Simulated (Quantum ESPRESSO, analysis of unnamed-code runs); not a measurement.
Entries from a set of simulations; values are calculated unless marked as measured.

**Vibrations at H_Cl in AlClO (Pmmn) from displaced atoms (Quantum ESPRESSO)**

The cell holds 48 atoms: 16 Al, 15 Cl, 16 O and 1 H. Cell: a = 9.618 Å, b = 9.618 Å, c = 8.298 Å, α = 90.0°, β = 90.0°, γ = 81.5°. It derives from AlClO. Nearest the centre at fractional (0.500, 0.500, 0.699): H41 at 0.63 Å, Al25 at 2.24 Å, Al14 at 2.24 Å, Cl18 at 2.99 Å, Cl30 at 2.99 Å, O47 at 3.02 Å, O46 at 3.19 Å, O45 at 3.19 Å.

```yaml
method: Quantum ESPRESSO plane-wave DFT, PBEsol, GBRV 1.5 PBEsol potentials; relaxation of all atoms of a defect supercell at fixed charge in a uniform background (and 2 further levels or steps)
program: Quantum ESPRESSO 7.5 and analysis of the unnamed code runs 0.2.0
settings_of_one_run: cutoff 612.256 eV, 133 bands, valence Cl: 7.0, O: 6.0, Al: 3.0, H: 1.0 e, potential kinds Cl: us, O: us, Al: us, H: us
cost: 19 runs, 12 min in all on 4 MPI ranks of Arm Neoverse V2, shared host (the runs of this entry)
notes: The program’s warnings: negative rho. Limits: harmonic modes at zero temperature, one cell at the zone centre, and PBEsol’s own bond lengths, which move frequencies by a few per cent; hydrogen in a bridge or a short hydrogen bond is strongly anharmonic, and modes on the outer displaced atoms depend on the cut.
atoms_displaced: 3
highest_modes: 1281, 1224, 754, 460 cm⁻¹
highest_mode_lies_on: H41, share 0.99
```

The highest mode lies at 1281 cm⁻¹, with a share of 0.99 on H41. In the relaxed cell the nearest neighbours of H41 are Al14 at 1.81 Å, Al25 at 1.81 Å and O47 at 2.40 Å.

[Logs are printed without paths, hosts, clocks, repeated set-up lines and the standing remarks that a program may print on its own settings, such as how far it seeks lower states.]

[Hosts, paths, dates, database ids (printed as entryN), source tags and the programs' standing remarks are cut or masked in the printed files.]
